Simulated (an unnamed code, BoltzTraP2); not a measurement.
## RaF2: deformation potentials from strained cells

What does a small strain do to the gap and valleys of RaF2?

Method: DFT PBEsol, scalar-relativistic, plane waves, PAW, in the unnamed code.

The database entry behind the starting cell is an old determination (1936), so it need not match the best structure at ambient conditions.

## Step 1: The structure

It takes space group Fm-3m (No. 225, cubic). Conventional cell: a = 6.368 Å, b = 6.368 Å, c = 6.368 Å, α = 90.00°, β = 90.00°, γ = 90.00°. Nearest to Ra lie 8 F at 2.76 Å. F has 4 Ra at 2.76 Å nearest. Farther neighbours and most contacts between anions are not listed.

## Step 2: The cell as tabulated

The cell keeps its given size, so that the results do not carry the functional's error in volume. Symmetry or small forces leave the ions in place.

Input file input.yaml:

```yaml
crystal:
  lattice:
    - [0.0, 3.184, 3.184]
    - [3.184, 0.0, 3.184]
    - [3.184, 3.184, 0.0]
  atoms:
    - { symbol: Ra, position: [0.0, 0.0, 0.0] }
    - { symbol: F, position: [0.25, 0.25, 0.25] }
    - { symbol: F, position: [0.75, 0.75, 0.75] }
kpoints:
  mp_grid: { grid: [6, 6, 6] }
hamiltonian:
  xc: pbesol
scf:
  occupations: { method: gaussian, width: 0.02 }
output:
  forces: true
  stress: true
  eigenvalues: true
  populations: true
  write_density: true
  write_potential: true
  elf: true
  volumetric_format: npy
```

Launch:

```sh
dft run input.yaml --threads 4 --pin off --max-ram 9216MiB --backend cpu --events-out ev --progress --plain --runs-dir out
```

Numbers of over 12 decimals in the logs are rounded to 6 here.

The program printed:

```text
Engine: dft, aarch64-unknown-linux-gnu
Pseudopotentials: kind: paw
Pseudopotential: Ra, paw, valence charge 20, recommended cutoff 540 eV (normal), Ra.paw
Pseudopotential: F, paw, valence charge 7, recommended cutoff 420 eV (normal), F.paw
Functional definition: PBEsol
  exchange = pbesol_x
  correlation = pbesol_c
Crystal: 3 atoms, lattice volume = 64.558 Å³
[...]
k-point 1: bands = [... 13 lower, 3.4772, 4.2961, 4.4854, 4.4854, 11.2816, 14.2843, 14.2843, 16.0759]
  k-point 2: bands = [... 13 lower, 3.9366, 4.1173, 4.5018, 4.5018, 12.5993, 14.1957, 14.1957, 14.9489]
  k-point 15: bands = [... 13 lower, 4.2837, 4.3144, 4.3769, 4.4454, 12.0357, 14.3666, 15.1077, 15.6390]
--- Löwdin populations: 3 sites ---
  site symbol       q [e]
     0     Ra     18.2139
     1      F      7.7825
     2      F      7.7825
  spilling = 0.006500 (of n_electrons = 34.000000)
[key lines of the parts left out:]
SCF converged after 9 iterations
Free energy (F): -16792.041594 eV
Fermi energy:    7.622464 eV
P = ⅓ Tr σ = -0.9616 GPa (-9.616 kbar)
```

Run time: 1.3 s. Hardware: 4 threads of Arm Neoverse V1, shared host; peak memory 0.44 GiB.

This step gave:

```yaml
free_energy: -16792.0416 eV
pressure: -0.9616 GPa
energy_per_atom: -5597.3472 eV
volume_per_atom: 21.52 Å³/atom
vbm_k: 0.1667, 0.3333, -0.5
cbm_k: 0, 0, 0
gap_on_the_ground_state_mesh: 5.969 eV
direct_gap_on_the_ground_state_mesh: 6.114 eV
```

At this level the gap is 5.97 eV on the k-mesh of the self-consistent run, which can miss the band edges.

## Step 3: Effective masses

Central differences along 13 directions give the curvature at each extremum. Two step lengths are used, which the caption names.

input.yaml, the sections that differ from step 2:

```yaml
scf:
  occupations: { method: gaussian, width: 0.01 }
  n_extra_bands: 9
output:
  eigenvalues: true
  eigenstates:
    kpoints:
      - [0.0, 0.0, 0.0]
      - [0.0, 0.004053995, 0.004053995]
      - [0.004053995, 0.0, 0.004053995]
      - [0.004053995, 0.004053995, 0.0]
      - [0.002866607, 0.002866607, 0.005733214]
      - [-0.002866607, 0.002866607, 0.0]
      - [0.002866607, 0.005733214, 0.002866607]
      - [-0.002866607, 0.0, 0.002866607]
      [... 98 more points cut here ...]
checkpoint:
  read: start.run
  write: ck
  compress: false
  write_wavefunctions: false
  write_every: 100000
# crystal, kpoints, hamiltonian: as in step 2
```

The program printed:

```text
Warning: checkpoint.read: basis.xc_grid differs: saved 2, current 1 (points along each axis for each point of the dense box; where the key is left out runs that use forces, runs that use the stress, dielectric runs by a finite field, finite-displacement phonons, runs of phonons.displacement_patterns under a GGA or a meta-GGA, phonons by method: dfpt, dielectric runs by the response, runs on support functions, runs on [...]
[...]
--- Band table (eV; the first three rows and the last of 16) ---
  k-point 0: bands = [... 13 lower, 3.1845, 4.4930, 4.4930, 4.4930, 10.6069, 14.3775, 14.3775, 16.4907, ... 5 higher]
  k-point 1: bands = [... 13 lower, 3.4773, 4.2962, 4.4855, 4.4855, 11.2816, 14.2844, 14.2844, 16.0760, ... 5 higher]
  k-point 2: bands = [... 13 lower, 3.9367, 4.1174, 4.5019, 4.5019, 12.5994, 14.1958, 14.1958, 14.9489, ... 5 higher]
  k-point 15: bands = [... 13 lower, 4.2838, 4.3145, 4.3770, 4.4455, 12.0357, 14.3666, 15.1077, 15.6390, ... 5 higher]
[key lines of the parts left out:]
SCF converged after 3 iterations
Free energy (F): -16792.041653 eV
Fermi energy:    7.622459 eV
```

Run time: 2.8 s. Hardware: 4 threads; peak memory 0.46 GiB; 10 s of CPU time.

This step gave:

```yaml
free_energy: -16792.0417 eV
gap: 5.941 eV
least_direct_gap_at_the_extrema: 6.114 eV
```

Principal masses from central differences at 0.008 and 0.03 1/Å; none where several bands meet, where no mass tensor could be fitted or where the gap at the point is too small for a parabola. Band extrema:

| band | point | k1 | k2 | k3 | valleys in the zone | degeneracy | E - E_VBM (eV) | direct gap there (eV) | m1 (m_e) | m2 (m_e) | m3 (m_e) | DOS mass of one valley (m_e) | conductivity mass (m_e) | non-parabolicity (1/eV) |
| --- | --- | --- | --- | --- | --- | --- | --- | --- | --- | --- | --- | --- | --- | --- |
| conduction | Γ | 0 | 0 | 0 | 1 | 1 | 5.941 | 6.114 | 0.412 | 0.412 | 0.412 | 0.412 | 0.412 | - |
| valence | Γ-K 0.65 | 0 | 0.2442 | -0.2442 | 12 | 1 | 0 | 8.042 | 2.44 | 3.02 | 7.57 | 3.82 | 3.43 | - |

The refined gap is 5.941 eV, 28 meV under the value on the ground-state mesh, which misses an extremum. Spin–orbit coupling is left out, and with these heavy atoms it can move the edges and change the masses.

## Step 4: Strained cell: uniform, +0.5 %

Uniform scaling of the cell gives the volume potentials and the stiffness against it.

The cell differs from the one that the last finished run ended in (a 4.503 → 4.525 Å, b 4.503 → 4.525 Å, c 4.503 → 4.525 Å).

Input file input.yaml:

```yaml
crystal:
  lattice:
    - [0.0, 3.19992, 3.19992]
    - [3.19992, 0.0, 3.19992]
    - [3.19992, 3.19992, 0.0]
  atoms:
    - { symbol: Ra, position: [0.0, 0.0, 0.0] }
    - { symbol: F, position: [0.25, 0.25, 0.25] }
    - { symbol: F, position: [0.75, 0.75, 0.75] }
kpoints:
  mp_grid: { grid: [6, 6, 6] }
hamiltonian:
  xc: pbesol
scf:
  occupations: { method: gaussian, width: 0.01 }
  n_extra_bands: 6
output:
  forces: true
  stress: true
  eigenvalues: true
  eigenstates:
    kpoints:
      - [0.0, 0.0, 0.0]
      - [0.0, -0.244166902, 0.244166902]
      - [-0.244166902, 0.0, 0.244166902]
      - [-0.244166902, 0.244166902, 0.0]
      - [-0.244166902, -0.488333805, -0.244166902]
      - [-0.244166902, -0.244166902, -0.488333805]
      - [-0.488333805, -0.244166902, -0.244166902]
  write_potential: true
  volumetric_format: npy
```

The program printed:

```text
[...]
Crystal: 3 atoms, lattice volume = 65.531 Å³
Basis set: ecut = 540 eV, 1893 PW (Γ), exchange–correlation on 80×80×80 points (8 copies of the dense FFT grid, shifted against one another)
Bands: 23, of which v1, the nominal top of the filled ones, is band 17 counted from 1 (16 counted from 0)
Symmetry: 48 space group operations
[...]
k-points: 16 of 216
[...]
k-point 0: bands = [... 13 lower, 3.0711, 4.3434, 4.3434, 4.3434, 10.3939, 14.1617, 14.1617, 16.2132, ... 2 higher]
  k-point 1: bands = [... 13 lower, 3.3521, 4.1500, 4.3339, 4.3339, 11.0594, 14.0695, 14.0695, 15.8073, ... 2 higher]
  k-point 2: bands = [... 13 lower, 3.8014, 3.9644, 4.3439, 4.3439, 12.3682, 13.9795, 13.9795, 14.7154, ... 2 higher]
  k-point 15: bands = [... 13 lower, 4.1366, 4.1763, 4.2037, 4.2785, 11.8569, 14.1245, 14.8761, 15.3756, ... 2 higher]
[key lines of the parts left out:]
SCF converged after 9 iterations
Free energy (F): -16792.033459 eV
Fermi energy:    7.433829 eV
P = ⅓ Tr σ = -1.7068 GPa (-17.068 kbar)
```

Run time: 1.6 s. Hardware: 4 threads; peak memory 0.44 GiB.

From the run's Fermi level; bands 1 to 17 are filled. Levels at the listed points:

| k1 | k2 | k3 | band 15 (eV) | band 16 (eV) | band 17 (eV) | band 18 (eV) | band 19 (eV) | band 20 (eV) |
| --- | --- | --- | --- | --- | --- | --- | --- | --- |
| 0 | 0 | 0 | -3.09 | -3.09 | -3.09 | 2.96 | 6.728 | 6.728 |
| 0 | -0.2442 | 0.2442 | -3.511 | -3.189 | -2.931 | 5.074 | 6.417 | 6.501 |
| -0.2442 | 0 | 0.2442 | -3.511 | -3.189 | -2.931 | 5.074 | 6.417 | 6.501 |
| -0.2442 | 0.2442 | 0 | -3.511 | -3.189 | -2.931 | 5.074 | 6.417 | 6.501 |
| -0.2442 | -0.4883 | -0.2442 | -3.511 | -3.189 | -2.931 | 5.074 | 6.417 | 6.501 |
| -0.2442 | -0.2442 | -0.4883 | -3.511 | -3.189 | -2.931 | 5.074 | 6.417 | 6.501 |
| -0.4883 | -0.2442 | -0.2442 | -3.511 | -3.189 | -2.931 | 5.074 | 6.417 | 6.501 |

The pressure is -1.71 GPa.

The run ends at a pressure of -1.71 GPa.

## Step 5: Strained cell: uniform, -0.5 %

The same strain reversed: the difference of the two runs gives the linear term.

The cell differs from the one that the last finished run ended in (a 4.525 → 4.480 Å, b 4.525 → 4.480 Å, c 4.525 → 4.480 Å).

input.yaml: that of step 4 with these lines changed.

```diff
@@ -2,5 +2,5 @@
   lattice:
-    - [0.0, 3.19992, 3.19992]
-    - [3.19992, 0.0, 3.19992]
-    - [3.19992, 3.19992, 0.0]
+    - [0.0, 3.16808, 3.16808]
+    - [3.16808, 0.0, 3.16808]
+    - [3.16808, 3.16808, 0.0]
   atoms:
```

The program printed:

```text
[...]
Crystal: 3 atoms, lattice volume = 63.594 Å³
Basis set: ecut = 540 eV, 1837 PW (Γ), exchange–correlation on 80×80×80 points (8 copies of the dense FFT grid, shifted against one another)
Bands: 23, of which v1, the nominal top of the filled ones, is band 17 counted from 1 (16 counted from 0)
Symmetry: 48 space group operations
[...]
k-points: 16 of 216
[...]
k-point 0: bands = [... 13 lower, 3.3002, 4.6461, 4.6461, 4.6461, 10.8242, 14.5970, 14.5970, 16.7736, ... 2 higher]
  k-point 1: bands = [... 13 lower, 3.6052, 4.4459, 4.6407, 4.6407, 11.5083, 14.5029, 14.5029, 16.3496, ... 2 higher]
  k-point 2: bands = [... 13 lower, 4.0751, 4.2747, 4.6641, 4.6641, 12.8346, 14.4158, 14.4158, 15.1866, ... 2 higher]
  k-point 15: bands = [... 13 lower, 4.4345, 4.4554, 4.5556, 4.6174, 12.2176, 14.6136, 15.3433, 15.9074, ... 2 higher]
[key lines of the parts left out:]
SCF converged after 9 iterations
Free energy (F): -16792.044977 eV
Fermi energy:    7.815577 eV
P = ⅓ Tr σ = -0.1547 GPa (-1.547 kbar)
```

It took 1.4 s on 4 threads; peak memory 0.44 GiB.

From the run's Fermi level; bands 1 to 17 are filled. Levels at the listed points:

| k1 | k2 | k3 | band 15 (eV) | band 16 (eV) | band 17 (eV) | band 18 (eV) | band 19 (eV) | band 20 (eV) |
| --- | --- | --- | --- | --- | --- | --- | --- | --- |
| 0 | 0 | 0 | -3.169 | -3.169 | -3.169 | 3.009 | 6.781 | 6.781 |
| 0 | -0.2442 | 0.2442 | -3.619 | -3.249 | -2.981 | 5.096 | 6.53 | 6.554 |
| -0.2442 | 0 | 0.2442 | -3.619 | -3.249 | -2.981 | 5.096 | 6.53 | 6.554 |
| -0.2442 | 0.2442 | 0 | -3.619 | -3.249 | -2.981 | 5.096 | 6.53 | 6.554 |
| -0.2442 | -0.4883 | -0.2442 | -3.619 | -3.249 | -2.981 | 5.096 | 6.53 | 6.554 |
| -0.2442 | -0.2442 | -0.4883 | -3.619 | -3.249 | -2.981 | 5.096 | 6.53 | 6.554 |
| -0.4883 | -0.2442 | -0.2442 | -3.619 | -3.249 | -2.981 | 5.096 | 6.53 | 6.554 |

The pressure is -0.15 GPa.

The run ends at a pressure of -0.15 GPa.

## Step 6: Strained cell: along z, +0.5 %

A stretch along z lowers the symmetry: it can split degenerate edges and shift valleys on the z axis against those on x and y.

The cell differs from the one that the last finished run ended in (a 4.480 → 4.514 Å, b 4.480 → 4.514 Å, c 4.480 → 4.503 Å).

input.yaml: that of step 5 with these lines changed.

```diff
@@ -2,5 +2,5 @@
   lattice:
-    - [0.0, 3.16808, 3.16808]
-    - [3.16808, 0.0, 3.16808]
-    - [3.16808, 3.16808, 0.0]
+    - [0.0, 3.184, 3.19992]
+    - [3.184, 0.0, 3.19992]
+    - [3.184, 3.184, 0.0]
   atoms:
```

The program printed:

```text
[...]
Crystal: 3 atoms, lattice volume = 64.881 Å³
Basis set: ecut = 540 eV, 1837 PW (Γ), exchange–correlation on 80×80×80 points (8 copies of the dense FFT grid, shifted against one another)
Bands: 23, of which v1, the nominal top of the filled ones, is band 17 counted from 1 (16 counted from 0)
Symmetry: 16 space group operations
[...]
k-points: 30 of 216
[...]
k-point 0: bands = [... 13 lower, 3.1495, 4.4358, 4.4465, 4.4465, 10.5353, 14.2771, 14.3336, 16.3606, ... 2 higher]
  k-point 1: bands = [... 13 lower, 3.4354, 4.2471, 4.4327, 4.4369, 11.2070, 14.1910, 14.2339, 15.9845, ... 2 higher]
  k-point 2: bands = [... 13 lower, 3.8914, 4.0660, 4.4473, 4.4506, 12.5218, 14.1124, 14.1343, 14.8705, ... 2 higher]
  k-point 29: bands = [... 13 lower, 4.1671, 4.2858, 4.4655, 4.4655, 11.7912, 13.8146, 16.1840, 17.1330, ... 2 higher]
[key lines of the parts left out:]
SCF converged after 9 iterations
Free energy (F): -16792.039251 eV
Fermi energy:    7.560702 eV
P = ⅓ Tr σ = -1.2168 GPa (-12.168 kbar)
```

Wall time 2.2 s (4 threads); peak memory 0.48 GiB; 7.8 s of CPU time.

From the run's Fermi level; bands 1 to 17 are filled. Levels at the listed points:

| k1 | k2 | k3 | band 15 (eV) | band 16 (eV) | band 17 (eV) | band 18 (eV) | band 19 (eV) | band 20 (eV) |
| --- | --- | --- | --- | --- | --- | --- | --- | --- |
| 0 | 0 | 0 | -3.125 | -3.114 | -3.114 | 2.975 | 6.716 | 6.773 |
| 0 | -0.2442 | 0.2442 | -3.542 | -3.209 | -2.949 | 5.071 | 6.463 | 6.515 |
| -0.2442 | 0 | 0.2442 | -3.542 | -3.209 | -2.949 | 5.071 | 6.463 | 6.515 |
| -0.2442 | 0.2442 | 0 | -3.558 | -3.212 | -2.949 | 5.1 | 6.433 | 6.524 |
| -0.2442 | -0.4883 | -0.2442 | -3.542 | -3.209 | -2.949 | 5.071 | 6.463 | 6.515 |
| -0.2442 | -0.2442 | -0.4883 | -3.558 | -3.212 | -2.949 | 5.1 | 6.433 | 6.524 |
| -0.4883 | -0.2442 | -0.2442 | -3.542 | -3.209 | -2.949 | 5.071 | 6.463 | 6.515 |

The run ends at a pressure of -1.22 GPa.

## Step 7: Strained cell: along z, -0.5 %

The opposite sign, so that central differences cancel the even orders.

The cell differs from the one that the last finished run ended in (a 4.514 → 4.492 Å, b 4.514 → 4.492 Å, γ 59.8 → 60.2°).

input.yaml: that of step 6 with these lines changed.

```diff
@@ -2,4 +2,4 @@
   lattice:
-    - [0.0, 3.184, 3.19992]
-    - [3.184, 0.0, 3.19992]
+    - [0.0, 3.184, 3.16808]
+    - [3.184, 0.0, 3.16808]
     - [3.184, 3.184, 0.0]
```

The program printed:

```text
[...]
Crystal: 3 atoms, lattice volume = 64.235 Å³
Basis set: ecut = 540 eV, 1837 PW (Γ), exchange–correlation on 80×80×80 points (8 copies of the dense FFT grid, shifted against one another)
Bands: 23, of which v1, the nominal top of the filled ones, is band 17 counted from 1 (16 counted from 0)
Symmetry: 16 space group operations
[...]
k-points: 30 of 216
[...]
k-point 0: bands = [... 13 lower, 3.2245, 4.5402, 4.5402, 4.5511, 10.6787, 14.4215, 14.4794, 16.5657, ... 2 higher]
  k-point 1: bands = [... 13 lower, 3.5198, 4.3457, 4.5349, 4.5392, 11.3566, 14.3349, 14.3790, 16.1654, ... 2 higher]
  k-point 2: bands = [... 13 lower, 3.9827, 4.1694, 4.5540, 4.5574, 12.6772, 14.2574, 14.2802, 15.0275, ... 2 higher]
  k-point 29: bands = [... 13 lower, 4.2487, 4.4041, 4.5985, 4.5985, 11.9200, 14.0287, 16.3533, 17.2344, ... 2 higher]
[key lines of the parts left out:]
SCF converged after 9 iterations
Free energy (F): -16792.043118 eV
Fermi energy:    7.687797 eV
P = ⅓ Tr σ = -0.6999 GPa (-6.999 kbar)
```

Run time: 2.1 s. Hardware: 4 threads; peak memory 0.48 GiB; 7.6 s of CPU time.

From the run's Fermi level; bands 1 to 17 are filled. Levels at the listed points:

| k1 | k2 | k3 | band 15 (eV) | band 16 (eV) | band 17 (eV) | band 18 (eV) | band 19 (eV) | band 20 (eV) |
| --- | --- | --- | --- | --- | --- | --- | --- | --- |
| 0 | 0 | 0 | -3.148 | -3.148 | -3.137 | 2.991 | 6.734 | 6.792 |
| 0 | -0.2442 | 0.2442 | -3.589 | -3.231 | -2.966 | 5.098 | 6.48 | 6.538 |
| -0.2442 | 0 | 0.2442 | -3.589 | -3.231 | -2.966 | 5.098 | 6.48 | 6.538 |
| -0.2442 | 0.2442 | 0 | -3.573 | -3.228 | -2.966 | 5.069 | 6.511 | 6.529 |
| -0.2442 | -0.4883 | -0.2442 | -3.589 | -3.231 | -2.966 | 5.098 | 6.48 | 6.538 |
| -0.2442 | -0.2442 | -0.4883 | -3.573 | -3.228 | -2.966 | 5.069 | 6.511 | 6.529 |
| -0.4883 | -0.2442 | -0.2442 | -3.589 | -3.231 | -2.966 | 5.098 | 6.48 | 6.538 |

The run ends at a pressure of -0.70 GPa.

## Step 8: Strained cell: shear along [111], +0.5 %

A shear along [111] gives the trigonal potential and C44. The ions follow it, since the sublattices can shift against each other.

The cell differs from the one that the last finished run ended in (a 4.492 → 4.525 Å, b 4.492 → 4.525 Å, c 4.503 → 4.525 Å, α 59.9 → 59.3°, β 59.9 → 59.3°, γ 60.2 → 59.3°).

input.yaml: that of step 7 with these lines changed.

```diff
@@ -2,5 +2,5 @@
   lattice:
-    - [0.0, 3.184, 3.16808]
-    - [3.184, 0.0, 3.16808]
-    - [3.184, 3.184, 0.0]
+    - [0.03184, 3.19992, 3.19992]
+    - [3.19992, 0.03184, 3.19992]
+    - [3.19992, 3.19992, 0.03184]
   atoms:
@@ -31 +31,5 @@
   volumetric_format: npy
+relax:
+  adjacent_minimum: "off"
+  f_tol: 0.002
+  max_steps: 30
```

The program printed:

```text
[...]
k-point 31: bands = [... 13 lower, 3.8558, 4.3313, 4.5141, 4.5141, 13.4886, 13.8683, 14.1974, 14.1974, ... 2 higher]
--- Relaxed structure (3 steps of the walk, 2 accepted, 0 SCFs on fresh bases) ---
  F+E_penalty+E_count = -16792.04022765 eV   max|allowed force component| = 4.831e-4 eV/Å
  atoms:
    - { symbol: Ra, position: [-1.3711664919842363e-19, 1.3666486452231674e-19, 0] }
    - { symbol: F, position: [0.249025, 0.249025, 0.249025] }
    - { symbol: F, position: [0.750975, 0.750975, 0.750975] }
[key lines of the parts left out:]
SCF converged after 6 iterations
Free energy (F): -16792.040228 eV
Fermi energy:    7.625943 eV
P = ⅓ Tr σ = -0.9548 GPa (-9.548 kbar)
```

It took 5.1 s on 4 threads; peak memory 0.5 GiB; 19 s of CPU time.

From the run's Fermi level; bands 1 to 17 are filled. Levels at the listed points:

| k1 | k2 | k3 | band 15 (eV) | band 16 (eV) | band 17 (eV) | band 18 (eV) | band 19 (eV) | band 20 (eV) |
| --- | --- | --- | --- | --- | --- | --- | --- | --- |
| 0 | 0 | 0 | -3.132 | -3.132 | -3.131 | 2.982 | 6.751 | 6.751 |
| 0 | -0.2442 | 0.2442 | -3.563 | -3.225 | -2.953 | 5.098 | 6.474 | 6.521 |
| -0.2442 | 0 | 0.2442 | -3.563 | -3.225 | -2.953 | 5.098 | 6.474 | 6.521 |
| -0.2442 | 0.2442 | 0 | -3.563 | -3.225 | -2.953 | 5.098 | 6.474 | 6.521 |
| -0.2442 | -0.4883 | -0.2442 | -3.569 | -3.218 | -2.963 | 5.07 | 6.418 | 6.574 |
| -0.2442 | -0.2442 | -0.4883 | -3.569 | -3.218 | -2.963 | 5.07 | 6.418 | 6.574 |
| -0.4883 | -0.2442 | -0.2442 | -3.569 | -3.218 | -2.963 | 5.07 | 6.418 | 6.574 |

(Part 1 of 2 ends here.)

[Launcher and loader lines and one remark on files are left out of these logs.]

[Logs are printed without paths, hosts, clocks, repeated set-up lines and the standing remarks that a program may print on its own settings, such as how far it seeks lower states.]

[Hosts, paths, dates, database ids (printed as entryN), source tags and the programs' standing remarks are cut or masked in the printed files.]
